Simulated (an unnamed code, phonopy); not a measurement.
## Ta: static energy against volume, fitted and tested on a withheld row

System: Ta, 1 Ta in the cell, space group Im-3m. From the study “Ta (Im-3m): phonons against volume”.

Method: DFT LDA, scalar-relativistic, plane waves, PAW; PAW set soft_1 (unnamed code). Settings shared by all rows: cutoff 420 eV.

Results; the value marked ? is withheld:

| volume (Å³/atom) | static energy (meV/atom) |
| --- | --- |
| 16.708 | 11.07 |
| 16.966 | 2.71 |
| 17.225 | 0.00 |
| 17.483 | ? |
| 17.741 | 10.06 |
| 18.086 | 27.13 |

**Question.** What static energy should the row at volume = 17.483 Å³/atom hold? Fit a suitable law to the other rows.

**Law.** Energy against volume follows the Birch–Murnaghan form, which is a polynomial in the Eulerian strain: second order (which fixes B′ at 4), a parabola in t = (V/17.483)^(−2/3) − 1. In symbols, E = c0 + c1 t + c2 t², with static energy in meV/atom.

**Fit.** Least squares on 5 rows gives c0 = 2.5907, c1 = -518.415 and c2 = 25905.3.

| volume (Å³/atom) | t | computed | fit | computed − fit |
| --- | --- | --- | --- | --- |
| 16.708 | 0.030689 | 11.07 | 11.079 | -0.009 |
| 16.966 | 0.020213 | 2.71 | 2.696 | 0.014 |
| 17.225 | 0.0099607 | 0.00 | -0.003 | 0.003 |
| 17.741 | -0.0097187 | 10.06 | 10.076 | -0.016 |
| 18.086 | -0.022353 | 27.13 | 27.122 | 0.008 |

The slope vanishes at t = 0.01001, so the minimum lies at V = 17.483 × (1 + t)^(−3/2) = 17.22 Å³/atom. There B = V d²E/dV² = (4/9)(1 + t)² (d²E/dt²) / V = 219 GPa.

**Prediction.** At volume = 17.483 Å³/atom, t = 0, so the law predicts 2.591 meV/atom. The computed value is 2.57 meV/atom, 0.021 below the prediction. The row lies between fitted rows, so this is an interpolation. The miss is 1.9 times the rms residual of the fit, 0.011.

Measured cost of this study's runs, whether or not they are used above (unnamed code, LDA, Ta, 1 atom, cutoff 420 eV), all on 8 threads of Arm Neoverse V2, shared host:

| run | k-mesh | q-mesh | runs | wall time |
| --- | --- | --- | --- | --- |
| SCF | 8×8×8 | – | 1 | 0.73 s |
| cell relaxation | 8×8×8 | – | 1 | 0.69 s |
| cell relaxation | 18×18×18 | – | 1 | 1.4 s |
| cell relaxation | 20×20×20 | – | 1 | 1.6 s |
| DFPT phonons | 20×20×20 | 4×4×4 | 6 | 57 to 60 s each |
| SCF | 20×20×20 | – | 5 | 0.51 to 1.2 s each |

[Hosts, paths, dates, database ids (printed as entryN), source tags and the programs' standing remarks are cut or masked in the printed files.]

[A step with changed settings may run another functional than the one named; its input shows which.]
